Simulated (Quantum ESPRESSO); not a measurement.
## Energy-loss spectra of TePb at finite momentum

What would EELS show for TePb at finite q?

Calculated with Quantum ESPRESSO 7.5; DFT, PBE, plane waves with norm-conserving potentials (PseudoDojo), scalar-relativistic, Liouville-Lanczos linear response at finite momentum transfer.

## Step 1: The starting structure

Symmetry: Fm-3m, No. 225, cubic system. The conventional cell has a = 6.462 Å, b = 6.462 Å, c = 6.462 Å, α = 90.00°, β = 90.00°, γ = 90.00°. Nearest to Pb lie 6 Te at 3.23 Å. Te has 6 Pb at 3.23 Å nearest. Farther neighbours and most contacts between anions are not listed.

## Step 2: Ground state

First the ground state: is it a metal or has it a gap?

This step: DFT, PBE, plane waves with norm-conserving potentials (PseudoDojo), scalar-relativistic, ground state (Quantum ESPRESSO 7.5).

File scf.in:

```
&control
  calculation = 'scf'
  prefix = 'x'
  outdir = './tmp'
  pseudo_dir = './'
  verbosity = 'high'
/
&system
  ibrav = 0
  nat = 2
  ntyp = 2
  ecutwfc = 70
  occupations = 'smearing'
  smearing = 'fd'
  degauss = 0.003675
  nbnd = 19
/
&electrons
  conv_thr = 1e-09
  electron_maxstep = 100
/
ATOMIC_SPECIES
  Pb 1.0 Pb.upf
  Te 1.0 Te.upf
CELL_PARAMETERS angstrom
  0.000000000000 3.231000000000 3.231000000000
  3.231000000000 0.000000000000 3.231000000000
  3.231000000000 3.231000000000 0.000000000000
ATOMIC_POSITIONS crystal
  Pb 0.000000000000 0.000000000000 0.000000000000
  Te 0.500000000000 0.500000000000 0.500000000000
K_POINTS automatic
  6 6 6 0 0 0
```

Command:

```bash
mpirun -n 4 pw.x -nk 4 -in scf.in
```

The log of the run:

```text
for quantum simulation of materials; please cite

     using ibrav=0 with symmetry is DISCOURAGED, use correct ibrav instead

     G-vector sticks info
     --------------------
     sticks:   dense  smooth     PW     G-vecs:    dense   smooth      PW
     Sum        1417    1417    421                35845    35845    5601

     Using Slab Decomposition

     bravais-lattice index     =            0
     lattice parameter (alat)  =       8.6348  a.u.
[...]
hartree contribution      =      81.89450517 Ry
     xc contribution           =     -89.25876041 Ry
     ewald contribution        =    -209.68569103 Ry

     convergence has been achieved in   8 iterations

     XML data file, charge density, pseudopotentials, collected wavefunctions

                                        0.00s GPU  (     154 calls)

=------------------------------------------------------------------------------=
   JOB DONE.
=------------------------------------------------------------------------------=
[key lines of the parts left out:]
!    total energy              =    -350.54119824 Ry
the Fermi energy is     9.4040 ev
```

Elapsed: 6.8 s, on 4 MPI ranks of Arm Neoverse V1, shared host; peak memory 0.08 GiB.

Numbers from this step:

* total energy: -350.5 Ry
* gap on the k-mesh: 0.7358 eV
* direct gap on the mesh: 0.7358 eV

There is a gap, 0.74 eV on this mesh (points off the mesh can give less).

## Step 3: Ground state with the final occupations

The ground state once more, with the occupations that the first run showed to fit.

scf.in, as its differences from that of step 2:

```diff
@@ -12,6 +12,3 @@
   ecutwfc = 70
-  occupations = 'smearing'
-  smearing = 'fd'
-  degauss = 0.003675
-  nbnd = 19
+  occupations = 'fixed'
 /
```

Command:

```bash
mpirun -n 4 pw.x -nk 4 -in scf.in
```

The log of the run:

```text
[banner, memory and clock lines left out]

     using ibrav=0 with symmetry is DISCOURAGED, use correct ibrav instead

     G-vector sticks info

     bravais-lattice index     =            0
     lattice parameter (alat)  =       8.6348  a.u.
     unit-cell volume          =     455.2369 (a.u.)^3
     number of atoms/cell      =            2
     number of atomic types    =            2
     number of electrons       =        30.00
     number of Kohn-Sham states=           15
[...]
!    total energy              =    -350.54119806 Ry
     estimated scf accuracy    <          5.8E-11 Ry

     The total energy is the sum of the following terms:
     one-electron contribution =    -133.49123260 Ry
     hartree contribution      =      81.89448695 Ry
     xc contribution           =     -89.25876137 Ry
     ewald contribution        =    -209.68569103 Ry

     convergence has been achieved in   9 iterations

     XML data file, charge density, pseudopotentials, collected wavefunctions

                                        0.00s GPU  (     202 calls)
```

Run time: 6.7 s. Hardware: 4 MPI ranks; peak memory 0.08 GiB; 26 s of CPU time.

## Step 4: Loss function, TDDFT

The inverse dielectric function at finite momentum is what electrons and inelastic X-rays measure.

This step: DFT, PBE, plane waves with norm-conserving potentials (PseudoDojo), scalar-relativistic, Liouville-Lanczos linear response at finite momentum transfer (Quantum ESPRESSO 7.5).

File eels.in:

```
&lr_input
  prefix = 'x'
  outdir = './tmp'
  restart = .false.
/
&lr_control
  calculator = 'lanczos'
  itermax = 300
  q1 = 0.21817
  q2 = 0.0
  q3 = 0.0
  approximation = 'TDDFT'
  pseudo_hermitian = .true.
/
```

File spectrum.in:

```
&lr_input
  prefix = 'x'
  outdir = './tmp'
  eels = .true.
  itermax0 = 300
  itermax = 20000
  extrapolation = 'osc'
  epsil = 0.02205
  units = 1
  start = 0.0
  end = 40
  increment = 0.08
/
```

Command:

```bash
mpirun -n 4 turbo_eels.x -nk 4 -in eels.in
turbo_spectrum.x -in spectrum.in
```

The log of the run:

```text
[banner, memory and clock lines left out]

     IMPORTANT: XC functional enforced from input :
     Exchange-correlation= PBE
                           (   1   4   3   4   0   0   0)
     Any further DFT definition will be discarded

     G-vector sticks info

     I. Timrov, N. Vast, R. Gebauer, and S. Baroni,
     Electron energy loss and inelastic x-ray scattering cross sections
     from time-dependent density-functional perturbation theory
     Phys. Rev. B 88, 064301 (2013); ibid. 91, 139901 (2015).

     I. Timrov, N. Vast, R. Gebauer, and S. Baroni,
     to time-dependent density-functional perturbation theory
     Comp. Phys. Commun. 196, 460 (2015).

     O. Motornyi, N. Vast, I. Timrov, O. Baseggio, S. Baroni, and A. Dal Corso
     Electron energy loss spectroscopy of bulk gold with ultrasoft
     pseudopotentials and the Liouville-Lanczos method
     Phys. Rev. B  102, 035156 (2020).

     Using the TDDFT approximation

     Transferred momentum: q = (   0.21817   0.00000   0.00000  ) in units 2*pi/a

     G-vector sticks info

     bravais-lattice index     =            0
     lattice parameter (alat)  =       8.6348  a.u.
     unit-cell volume          =     455.2369 (a.u.)^3
     number of atoms/cell      =            2
     number of atomic types    =            2
     number of electrons       =        30.00
     number of Kohn-Sham states=           15
     kinetic-energy cutoff     =      70.0000  Ry
     charge density cutoff     =     280.0000  Ry
     Exchange-correlation= PBE
                           (   1   4   3   4   0   0   0)

     celldm(1)=   8.634771  celldm(2)=   0.000000  celldm(3)=   0.000000
     celldm(4)=   0.000000  celldm(5)=   0.000000  celldm(6)=   0.000000

     crystal axes: (cart. coord. in units of alat)
               a(1) = (   0.000000   0.707107   0.707107 )
               a(2) = (   0.707107   0.000000   0.707107 )
               a(3) = (   0.707107   0.707107   0.000000 )

     reciprocal axes: (cart. coord. in units 2 pi/alat)
               b(1) = ( -0.707107  0.707107  0.707107 )
               b(2) = (  0.707107 -0.707107  0.707107 )
               b(3) = (  0.707107  0.707107 -0.707107 )

     ./Pb.upf
     Pseudo is Norm-conserving + core correction, Zval = 14.0
     Generated using ONCVPSP code by D. R. Hamann
     Using radial grid of 1678 points,  6 beta functions with:
                l(1) =   0
                l(2) =   0
                l(3) =   1
                l(4) =   1
                l(5) =   2
                l(6) =   2

     ./Te.upf
     Pseudo is Norm-conserving + core correction, Zval = 16.0
     Generated using ONCVPSP code by D. R. Hamann
     Using radial grid of 1294 points,  6 beta functions with:
                l(1) =   0
                l(2) =   0
                l(3) =   1
                l(4) =   1
                l(5) =   2
                l(6) =   2

     atomic species   valence    mass     pseudopotential
     Pb               14.00     1.00000     Pb( 1.00)
     Te               16.00     1.00000     Te( 1.00)

     48 Sym. Ops., with inversion, found

   Cartesian axes

     site n.     atom                  positions (alat units)
         1        Pb     tau(   1) = (   0.0000000   0.0000000   0.0000000  )
         2        Te     tau(   2) = (   0.7071068   0.7071068   0.7071068  )

     number of k points=    96
                       cart. coord. in units 2pi/alat
        k(    1) = (   0.0000000   0.0000000   0.0000000), wk =   0.0092593
        k(    2) = (   0.2181700   0.0000000   0.0000000), wk =   0.0000000
        k(    3) = (   0.1178511   0.1178511  -0.1178511), wk =   0.0370370
        k(    4) = (   0.3360211   0.1178511  -0.1178511), wk =   0.0000000
        k(    5) = (   0.2357023   0.2357023  -0.2357023), wk =   0.0370370
        k(    6) = (   0.4538723   0.2357023  -0.2357023), wk =   0.0000000
        k(    7) = (  -0.3535534  -0.3535534   0.3535534), wk =   0.0370370
        k(    8) = (  -0.1353834  -0.3535534   0.3535534), wk =   0.0000000
        k(    9) = (   0.2357023   0.0000000  -0.0000000), wk =   0.0092593
        k(   10) = (   0.4538723   0.0000000  -0.0000000), wk =   0.0000000
        k(   11) = (   0.3535534   0.1178511  -0.1178511), wk =   0.0370370
        k(   12) = (   0.5717234   0.1178511  -0.1178511), wk =   0.0000000
        k(   13) = (  -0.2357023  -0.4714045   0.4714045), wk =   0.0370370
        k(   14) = (  -0.0175323  -0.4714045   0.4714045), wk =   0.0000000
        k(   15) = (  -0.1178511  -0.3535534   0.3535534), wk =   0.0370370
        k(   16) = (   0.1003189  -0.3535534   0.3535534), wk =   0.0000000
[...]
Dense  grid:    35845 G-vectors     FFT dimensions: (  45,  45,  45)

     The potential is recalculated from file :

     Starting wfcs are   18 atomic wfcs

     Band Structure Calculation
     Davidson diagonalization with overlap

     ethr =  1.00E-11,  avg # of iterations = 14.0

     End of band structure calculation

          k = 0.0000 0.0000 0.0000 (  4573 PWs)   bands (ev):

   -27.1666 -27.1666 -27.1618 -27.1618 -27.1618  -7.6806  -7.6806  -7.6736
    -7.6736  -7.6736  -2.9888   3.4271   7.6943   7.6943   7.6943

          k = 0.2182 0.0000 0.0000 (  4512 PWs)   bands (ev):

   -27.1665 -27.1665 -27.1619 -27.1616 -27.1616  -7.6907  -7.6782  -7.6758
    -7.6684  -7.6684  -2.7190   2.7428   7.3151   7.3151   8.6811

          k = 0.1179 0.1179-0.1179 (  4498 PWs)   bands (ev):

   -27.1665 -27.1665 -27.1617 -27.1617 -27.1617  -7.6842  -7.6842  -7.6730
    -7.6697  -7.6697  -2.7527   2.7012   7.7641   7.7641   8.0793

          k = 0.3360 0.1179-0.1179 (  4526 PWs)   bands (ev):

   -27.1666 -27.1664 -27.1618 -27.1614 -27.1614  -7.7018  -7.6818  -7.6751
    -7.6629  -7.6600  -2.2287   1.8131   7.1542   7.2403   8.0463

          k = 0.2357 0.2357-0.2357 (  4546 PWs)   bands (ev):

   -27.1665 -27.1665 -27.1616 -27.1615 -27.1615  -7.6924  -7.6924  -7.6719
    -7.6608  -7.6608  -2.1084   1.3075   7.9743   7.9743   8.6528

          k = 0.4539 0.2357-0.2357 (  4486 PWs)   bands (ev):

   -27.1665 -27.1663 -27.1615 -27.1613 -27.1612  -7.7059  -7.6898  -7.6705
    -7.6597  -7.6549  -1.5550   0.7394   6.8936   7.4235   7.8286

          k =-0.3536-0.3536 0.3536 (  4476 PWs)   bands (ev):

   -27.1664 -27.1664 -27.1615 -27.1613 -27.1613  -7.6966  -7.6966  -7.6715
    -7.6563  -7.6563  -1.5573   0.4465   8.1454   8.1454   9.0348

          k =-0.1354-0.3536 0.3536 (  4508 PWs)   bands (ev):

   -27.1665 -27.1664 -27.1615 -27.1613 -27.1613  -7.6993  -7.6937  -7.6691
    -7.6594  -7.6589  -1.6875   0.8871   6.4949   8.0100   8.5132

          k = 0.2357 0.0000-0.0000 (  4516 PWs)   bands (ev):

[...]
s                        frac. trans.

      isym =  1     identity

 cryst.   s( 1) = (     1          0          0      )
                  (     0          1          0      )
                  (     0          0          1      )

 cart.    s( 1) = (  1.0000000 -0.0000000  0.0000000 )
                  ( -0.0000000  1.0000000  0.0000000 )
                  ( -0.0000000  0.0000000  1.0000000 )

 cryst.   s( 2) = (    -1          0          0      )
                  (    -1          0          1      )
                  (    -1          1          0      )

 cart.    s( 2) = (  1.0000000  0.0000000 -0.0000000 )
                  ( -0.0000000 -1.0000000 -0.0000000 )
                  ( -0.0000000 -0.0000000 -1.0000000 )

 cryst.   s( 3) = (     0         -1          1      )
                  (     0          0          1      )
                  (    -1          0          1      )

 cart.    s( 3) = (  1.0000000 -0.0000000 -0.0000000 )
                  ( -0.0000000 -0.0000000  1.0000000 )
                  ( -0.0000000 -1.0000000  0.0000000 )

 cryst.   s( 4) = (     0          1         -1      )
                  (    -1          1          0      )
                  (     0          1          0      )

 cart.    s( 4) = (  1.0000000  0.0000000  0.0000000 )
                  ( -0.0000000  0.0000000 -1.0000000 )
                  ( -0.0000000  1.0000000 -0.0000000 )

 cryst.   s( 5) = (     0         -1          1      )
[...]
cart.    s( 5) = (  1.0000000 -0.0000000 -0.0000000 )
[...]
cryst.   s( 6) = (     0          1         -1      )
[...]
cart.    s( 6) = (  1.0000000  0.0000000  0.0000000 )
[...]
cryst.   s( 7) = (    -1          0          0      )
                  (    -1          1          0      )
                  (    -1          0          1      )

 cart.    s( 7) = (  1.0000000 -0.0000000  0.0000000 )
                  ( -0.0000000 -0.0000000 -1.0000000 )
                  ( -0.0000000 -1.0000000 -0.0000000 )

 cryst.   s( 8) = (     1          0          0      )
                  (     0          0          1      )
                  (     0          1          0      )

 cart.    s( 8) = (  1.0000000  0.0000000 -0.0000000 )
                  ( -0.0000000  0.0000000  1.0000000 )
                  ( -0.0000000  1.0000000  0.0000000 )

     G cutoff =  528.8103  (  35845 G-vectors)     FFT grid: ( 45, 45, 45)
     number of k points=    96
                       cart. coord. in units 2pi/a_0
[...]
k(   89) = (  -0.3535534   0.5892557  -0.1178511), wk =   0.0740741
        k(   90) = (  -0.1353834   0.5892557  -0.1178511), wk =   0.0000000
        k(   91) = (  -0.0000000  -0.2357023  -0.7071068), wk =   0.0370370
        k(   92) = (   0.2181700  -0.2357023  -0.7071068), wk =   0.0000000
        k(   93) = (   0.2357023  -0.0000000  -0.7071068), wk =   0.0185185
        k(   94) = (   0.4538723  -0.0000000  -0.7071068), wk =   0.0000000
        k(   95) = (  -0.2357023   0.0000000   0.7071068), wk =   0.0185185
        k(   96) = (  -0.0175323   0.0000000   0.7071068), wk =   0.0000000

     ./Pb.upf
     Pseudo is Norm-conserving + core correction, Zval = 14.0
     Generated using ONCVPSP code by D. R. Hamann
     Using radial grid of 1678 points,  6 beta functions with:
                l(1) =   0
                l(2) =   0
                l(3) =   1
                l(4) =   1
                l(5) =   2
                l(6) =   2

     ./Te.upf
     Pseudo is Norm-conserving + core correction, Zval = 16.0
     Generated using ONCVPSP code by D. R. Hamann
     Using radial grid of 1294 points,  6 beta functions with:
                l(1) =   0
                l(2) =   0
                l(3) =   1
                l(4) =   1
                l(5) =   2
                l(6) =   2

     LANCZOS LINEAR-RESPONSE SPECTRUM CALCULATION

     Using the pseudo-Hermitian Lanczos algorithm

     Number of Lanczos iterations =    300

     Lanczos iteration:      1
     alpha(00000001)=  0.000000
     beta (00000001)=  0.942522
     gamma(00000001)=  0.942522
     z1=       1  0.000000000000000E+00  0.000000000000000E+00

     Lanczos iteration:      2
     alpha(00000002)=  0.000000
     beta (00000002)= 13.854208
     gamma(00000002)= 13.854208
     z1=       1  0.680314718724561E-01 -0.367485688245743E-17

     Lanczos iteration:      3
     alpha(00000003)=  0.000000
     beta (00000003)= 19.706725
     gamma(00000003)= 19.706725
     z1=       1  0.000000000000000E+00  0.000000000000000E+00

     Lanczos iteration:      4
     alpha(00000004)=  0.000000
     beta (00000004)= 25.655286
     gamma(00000004)= 25.655286
     z1=       1 -0.522573600771388E-01  0.485890184888224E-14

     Lanczos iteration:      5
     alpha(00000005)=  0.000000
     beta (00000005)= 30.665410
     gamma(00000005)= 30.665410
     z1=       1  0.000000000000000E+00  0.000000000000000E+00

     Lanczos iteration:      6
     alpha(00000006)=  0.000000
     beta (00000006)= 36.234240
     gamma(00000006)= 36.234240
     z1=       1  0.442259409422718E-01 -0.804768675723529E-14

     Lanczos iteration:      7
     alpha(00000007)=  0.000000
     beta (00000007)= 37.804357
     gamma(00000007)= 37.804357
     z1=       1  0.000000000000000E+00  0.000000000000000E+00

     Lanczos iteration:      8
     alpha(00000008)=  0.000000
     beta (00000008)= 38.890041
     gamma(00000008)= 38.890041
     z1=       1 -0.429912957087152E-01  0.115909329966779E-13

     Lanczos iteration:      9
     alpha(00000009)=  0.000000
     beta (00000009)= 37.283828
     gamma(00000009)= 37.283828
     z1=       1  0.000000000000000E+00  0.000000000000000E+00

     Lanczos iteration:     10
     alpha(00000010)=  0.000000
     beta (00000010)= 35.884076
     gamma(00000010)= 35.884076
     z1=       1  0.446682832953486E-01 -0.162589380547519E-13

[... 280 further cycles ...]
     Lanczos iteration:    291
     alpha(00000291)=  0.000000
     beta (00000291)= 35.985869
     gamma(00000291)= 35.985869
     z1=       1  0.000000000000000E+00  0.000000000000000E+00

     Lanczos iteration:    292
     alpha(00000292)=  0.000000
     beta (00000292)= 36.259376
     gamma(00000292)= 36.259376
     z1=       1 -0.716311611775212E-02 -0.206056653906283E-13

     Lanczos iteration:    293
     alpha(00000293)=  0.000000
     beta (00000293)= 35.897762
     gamma(00000293)= 35.897762
     z1=       1  0.000000000000000E+00  0.000000000000000E+00

     Lanczos iteration:    294
     alpha(00000294)=  0.000000
     beta (00000294)= 36.342676
     gamma(00000294)= 36.342676
     z1=       1  0.707542389388020E-02  0.192861125071943E-13

     Lanczos iteration:    295
     alpha(00000295)=  0.000000
     beta (00000295)= 36.075700
     gamma(00000295)= 36.075700
     z1=       1  0.000000000000000E+00  0.000000000000000E+00

     Lanczos iteration:    296
     alpha(00000296)=  0.000000
     beta (00000296)= 36.123381
     gamma(00000296)= 36.123381
     z1=       1 -0.706608481675550E-02 -0.181351406203613E-13

     Lanczos iteration:    297
     alpha(00000297)=  0.000000
     beta (00000297)= 35.984886
     gamma(00000297)= 35.984886
     z1=       1  0.000000000000000E+00  0.000000000000000E+00

     Lanczos iteration:    298
     alpha(00000298)=  0.000000
     beta (00000298)= 35.996220
     gamma(00000298)= 35.996220
     z1=       1  0.706385997719304E-02  0.169207408812736E-13

     Lanczos iteration:    299
     alpha(00000299)=  0.000000
     beta (00000299)= 36.096048
     gamma(00000299)= 36.096048
     z1=       1  0.000000000000000E+00  0.000000000000000E+00

     Lanczos iteration:    300
     alpha(00000300)=  0.000000
     beta (00000300)= 36.057480
     gamma(00000300)= 36.057480
     z1=       1 -0.707141552510623E-02 -0.156558769319731E-13
     End of Lanczos iterations

     Finished linear response calculation...

                                        0.00s GPU  (     150 calls)
                                        0.00s GPU  (    1800 calls)

     US routines

     EELS routines
                                        0.00s GPU  (     150 calls)
```

Run time: 4.1 min. Hardware: 4 MPI ranks; peak memory 0.21 GiB.

Read-outs, printed or worked out from the files:

```
f-sum rule violated by                                    : 67.13 %
centre of weight of the strongest loss peak in the window : 14.10 eV
```

(Continued in part 2 of 2.)

[Machine, clock, banner and «Message from routine» lines are left out of the logs.]

[Logs are printed without paths, hosts, clocks, repeated set-up lines and the standing remarks that a program may print on its own settings, such as how far it seeks lower states.]

[Hosts, paths, dates, database ids (printed as entryN), source tags and the programs' standing remarks are cut or masked in the printed files.]
